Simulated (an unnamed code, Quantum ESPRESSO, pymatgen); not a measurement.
# RbAlF4: relaxed cells against the measured structure, part 2 of 2

The experiment: a structure determination of RbAlF4 (doi:10.1088/0022-3719/15/2/004, 1982; from the Crystallography Open Database) gives coordinates of symmetry P4/mbm and, in the standard setting, a = 5.1227 Å, c = 6.2815 Å; the temperature isn't stated. Of 1 other database entry left by a screen for date, conditions and known doubts (one for each paper, copies merged, outliers from papers on other subjects dropped), 1 agrees within 0.3 % on the edges; its volume differs by +0.1 %. The database also has entries of this formula in Pmmn, P4/mmm and I-4c2, which weren't examined. The runs start from another database entry of the same phase, not among these (a = 5.1375 Å, c = 6.2912 Å). The calculations give a static lattice, without the thermal and zero-point expansion that the measured cell holds, so a cell somewhat smaller than measured can be the better one. How near does each level of theory come, and at what cost?

Plane-wave DFT relaxations.

So far, conv a (Å): step 2 (PBEsol, the base run) 5.13; step 3 (LDA) 5.01; step 4 (PBEsol (QE, GBRV)) 5.12.

## Step 5: PBEsol (QE, PseudoDojo)

Level of this step: DFT, PBEsol, plane waves, PseudoDojo 0.4.1 norm-conserving potentials, scalar-relativistic, no spin, cell and ions relaxed at zero pressure, no thermal or zero-point expansion (Quantum ESPRESSO).

PBEsol is run once more in Quantum ESPRESSO, as an independent check.

Contents of pw.in:

```
&control
  calculation = 'vc-relax'
  pseudo_dir = './'
  outdir = './tmp'
  disk_io = 'none'
  tstress = .true.
  tprnfor = .true.
  forc_conv_thr = 3.89e-04
  etot_conv_thr = 1.0e-4
  nstep = 60
/
&system
  ibrav = 0
  nat = 12
  ntyp = 3
  ecutwfc = 84
  ecutrho = 336
  occupations = 'smearing'
  smearing = 'fd'
  degauss = 0.00367
/
&electrons
  conv_thr = 6.0e-08
  mixing_beta = 0.4
  electron_maxstep = 120
/
&ions
/
&cell
  press_conv_thr = 0.15
/
ATOMIC_SPECIES
  Rb 85.468 Rb.upf
  Al 26.982 Al.upf
  F 18.998 F.upf
CELL_PARAMETERS angstrom
  5.13750000 0.00000000 0.00000000
  0.00000000 5.13750000 0.00000000
  0.00000000 0.00000000 6.29120000
ATOMIC_POSITIONS crystal
  Rb 0.00000000 0.50000000 0.50000000
  Rb 0.50000000 0.00000000 0.50000000
  Al 0.00000000 0.00000000 0.00000000
  Al 0.50000000 0.50000000 0.00000000
  F 0.28010000 0.21990000 0.00000000
  F 0.78010000 0.28010000 0.00000000
  F 0.71990000 0.78010000 0.00000000
  F 0.21990000 0.71990000 0.00000000
  F 0.00000000 0.00000000 0.27710000
  F 0.50000000 0.50000000 0.72290000
  F 0.00000000 0.00000000 0.72290000
  F 0.50000000 0.50000000 0.27710000
K_POINTS automatic
  5 5 4 0 0 0
```

Launch:

```console
$ OMP_NUM_THREADS=1 mpirun -n 4 pw.x -nk 4 -in pw.in > pw.x.log
```

Numbers of over 12 decimals in the logs are rounded to 6 here.

Output:

```text
[banner, memory and clock lines left out]
Program PWSCF v.7.5 starts

          URL

     Message from routine setup:
     using ibrav=0 with symmetry is DISCOURAGED, use correct ibrav instead

     G-vector sticks info

     bravais-lattice index     =            0
     lattice parameter (alat)  =       9.7085  a.u.
     unit-cell volume          =    1120.5565 (a.u.)^3
     number of atoms/cell      =           12
[...]
Total force =     0.000162     Total SCF correction =     0.000012

     Computing stress (Cartesian axis) and pressure

          total   stress  (Ry/bohr**3)                   (kbar)     P=       -0.10
[...]
0.00000000  -0.00000044   0.00000000            0.00       -0.06        0.00
   0.00000000   0.00000000  -0.00000112            0.00        0.00       -0.17

     Message from routine punch:
     Nothing written, as per user request (disk_io='none')

     [... timings left out ...]
[key lines of the parts left out:]
!    total energy              =    -512.01087853 Ry
the Fermi energy is     5.8789 ev
convergence has been achieved in  11 iterations
```

Conventional cell: a = 5.1195 Å (-0.06 %), c = 6.2915 Å (+0.16 %); volume 13.741 Å³ an atom.

PBEsol (QE, PseudoDojo): volume error 0.0 %, against +0.4 % for PBEsol; the edges move by 0.18 % at most.

## Step 6: PBEsol-D3(BJ)

A dispersion term is added to PBEsol, to see how much it pulls the cell in.

Contents of input.yaml:

```yaml
crystal:
  lattice:
    - [5.1375, 0.0, 0.0]
    - [0.0, 5.1375, 0.0]
    - [0.0, 0.0, 6.2912]
  atoms:
    - { symbol: Rb, position: [0.0, 0.5, 0.5] }
    - { symbol: Rb, position: [0.5, 0.0, 0.5] }
    - { symbol: Al, position: [0.0, 0.0, 0.0] }
    - { symbol: Al, position: [0.5, 0.5, 0.0] }
    - { symbol: F, position: [0.2801, 0.2199, 0.0] }
    - { symbol: F, position: [0.7801, 0.2801, 0.0] }
    - { symbol: F, position: [0.7199, 0.7801, 0.0] }
    - { symbol: F, position: [0.2199, 0.7199, 0.0] }
    - { symbol: F, position: [0.0, 0.0, 0.2771] }
    - { symbol: F, position: [0.5, 0.5, 0.7229] }
    - { symbol: F, position: [0.0, 0.0, 0.7229] }
    - { symbol: F, position: [0.5, 0.5, 0.2771] }
kpoints:
  mp_grid: { grid: [5, 5, 4] }
scf:
  occupations: { method: fermi_dirac, width: 0.05 }
hamiltonian:
  xc: pbesol
  pseudopotentials: { kind: paw, paw: { folder: soft_1 }, xc_functional: pbe }
  dispersion: d3bj
relax:
  f_tol: 0.01
  max_steps: 60
  cell: { stress_tol: 0.02 }
output:
  forces: true
  stress: true
```

Launch:

```console
$ dft run input.yaml --threads 4 --pin off --max-ram 8192MiB --backend cpu --events-out ev --progress --plain --runs-dir out
```

Output:

```text
[...]
Crystal: 12 atoms, lattice volume = 166.049 Å³
Basis set: ecut = 420 eV, 3237 PW (Γ), exchange–correlation on 72×72×90 points (8 copies of the dense FFT grid, shifted against one another)
Bands: 52, of which v1, the nominal top of the filled ones, is band 40 counted from 1 (39 counted from 0)
Symmetry: 16 space group operations
[...]
k-points: 18 of 100
[...]
- { symbol: F, position: [0.801159, 0.301159, -3.6477851577245218e-19] }
    - { symbol: F, position: [0.698841, 0.801159, -3.6477851577245218e-19] }
    - { symbol: F, position: [0.198841, 0.698841, -3.6477851577245218e-19] }
    - { symbol: F, position: [-4.2910840241113218e-19, 1.4069127947905965e-19, 0.283671] }
    - { symbol: F, position: [0.5, 0.5, 0.716329] }
    - { symbol: F, position: [-4.2910840241113218e-19, 1.406912794790597e-19, 0.716329] }
    - { symbol: F, position: [0.5, 0.5, 0.283671] }
[key lines of the parts left out:]
SCF converged after 7 iterations
Free energy (F): -13906.128287 eV
Fermi energy:    5.959774 eV
P = ⅓ Tr σ = -0.0134 GPa (-0.134 kbar)
```

Elapsed: 18 s, on 4 threads; peak memory 0.64 GiB; 68 s of CPU time.

Conventional cell: a = 5.0811 Å (-0.81 %), c = 6.2261 Å (-0.88 %); volume 13.395 Å³ an atom.

PBEsol-D3(BJ): volume error -2.5 %, against +0.4 % for PBEsol; the edges move by 1.05 % at most.

## Step 7: r2SCAN+rVV10

r2SCAN+rVV10 changes the functional and adds a dispersion term at once. The cutoff is 500 eV.

Edit input.yaml of step 6 so:

```diff
@@ -23,5 +23,5 @@
 hamiltonian:
-  xc: pbesol
-  pseudopotentials: { kind: paw, paw: { folder: soft_1 }, xc_functional: pbe }
-  dispersion: d3bj
+  xc: r2scan
+  pseudopotentials: { kind: paw, paw: { folder: soft_1 } }
+  dispersion: rvv10
 relax:
```

Output:

```text
[...]
Crystal: 12 atoms, lattice volume = 166.049 Å³
Basis set: ecut = 500 eV, 4227 PW (Γ), exchange–correlation on 180×180×216 points (64 copies of the dense FFT grid, shifted against one another)
Bands: 52, of which v1, the nominal top of the filled ones, is band 40 counted from 1 (39 counted from 0)
Symmetry: 16 space group operations
[...]
k-points: 18 of 100
[...]
- { symbol: F, position: [0.300029, 0.199971, 1.8382539377509398e-19] }
    - { symbol: F, position: [0.800029, 0.300029, 1.8382539377509398e-19] }
    - { symbol: F, position: [0.699971, 0.800029, 1.8382539377509398e-19] }
    - { symbol: F, position: [0.199971, 0.699971, 1.8382539377509398e-19] }
    - { symbol: F, position: [0, 0, 0.282284] }
    - { symbol: F, position: [0.5, 0.5, 0.717716] }
    - { symbol: F, position: [0, 0, 0.717716] }
    - { symbol: F, position: [0.5, 0.5, 0.282284] }
[key lines of the parts left out:]
SCF converged after 7 iterations
Free energy (F): -14129.042974 eV
Fermi energy:    5.929782 eV
P = ⅓ Tr σ = 0.0122 GPa (0.122 kbar)
```

It took 52 s on 4 threads; peak memory 1.1 GiB; 3.2 min of CPU time.

The PAW files were generated with PBE; the program regenerates their frozen core for this functional.

Conventional cell: a = 5.0791 Å (-0.85 %), c = 6.2364 Å (-0.72 %); volume 13.407 Å³ an atom.

r2SCAN+rVV10: volume error -2.4 %, against +0.4 % for PBEsol; the edges move by 0.97 % at most.

## Step 8: All runs together

| run | Δa (%) | Δc (%) | c/a | ΔV (%) | largest atom shift from the start (Å) | wall time |
| --- | --- | --- | --- | --- | --- | --- |
| PBEsol | +0.12 | +0.17 | 1.2268 | +0.4 | 0.103 | 18 s |
| LDA | -2.13 | -2.18 | 1.2255 | -6.3 | 0.169 | 21 s |
| PBEsol (QE, GBRV) | -0.04 | +0.09 | 1.2277 | 0.0 | 0.113 | – |
| PBEsol (QE, PseudoDojo) | -0.06 | +0.16 | 1.2289 | 0.0 | 0.099 | – |
| PBEsol-D3(BJ) | -0.81 | -0.88 | 1.2254 | -2.5 | 0.151 | 18 s |
| r2SCAN+rVV10 | -0.85 | -0.72 | 1.2279 | -2.4 | 0.143 | 52 s |

The measured c/a is 1.2262. Shifts are changes of fractional coordinates times the final cell. The unnamed code times are on 4 threads of Intel Xeon Platinum 8375C at 2.90GHz (Ice Lake), shared host.

## Step 9: What came out

```
measured volume                            : 13.737 Å³ an atom
range over the levels shown, base settings : -6.3 to +0.4 %
a, PBEsol                                  : 5.1288 Å (measured 5.1227 Å)
c, PBEsol                                  : 6.2920 Å (measured 6.2815 Å)
```

What this shows: Among the levels shown here at base settings, second runs of a level in another program or with other potentials apart, nearest the measured volume is PBEsol (+0.4 %) and furthest LDA (-6.3 %). Thermal and zero-point motion add to the measured volume, from a few tenths of a percent in stiff or open networks to a few percent in soft salts, soft metals and crystals of the lightest elements, and a static lattice lacks it, so the fair target lies somewhat below the measured value, by an amount that wasn't calculated. The order among levels that lie close together is therefore not settled, and convergence was looked at for the base level at most. PBEsol adds 6.7 points of volume to LDA, and the two bracket it. Dispersion changes the volume by -2.9 points in PBEsol-D3(BJ). PBEsol (QE, GBRV) lands -0.4 points from the PBEsol run in the unnamed code; its own cutoff and mesh weren't tested. PBEsol (QE, PseudoDojo) lands -0.4 points from the PBEsol run in the unnamed code; its own cutoff and mesh weren't tested. No denser mesh or higher cutoff was run at the base level, so convergence in that isn't shown. Entries of lower symmetry may be the phase that is stable on cooling, which a static calculation would prefer. Among the unnamed-code levels shown, wall times run from 18 s (PBEsol-D3(BJ)) to 52 s (r2SCAN+rVV10); they depend on the number of relaxation steps and on a shared host as well as on the functional. The series held 1 more run that this account leaves out. A further level at base settings is among them, so «nearest», «furthest» and the ranges hold for the levels shown alone.

[Logs are printed without paths, hosts, clocks, repeated set-up lines and the standing remarks that a program may print on its own settings, such as how far it seeks lower states.]

[Hosts, paths, dates, database ids (printed as entryN), source tags and the programs' standing remarks are cut or masked in the printed files.]

[Quantum ESPRESSO's closing line is left out.]
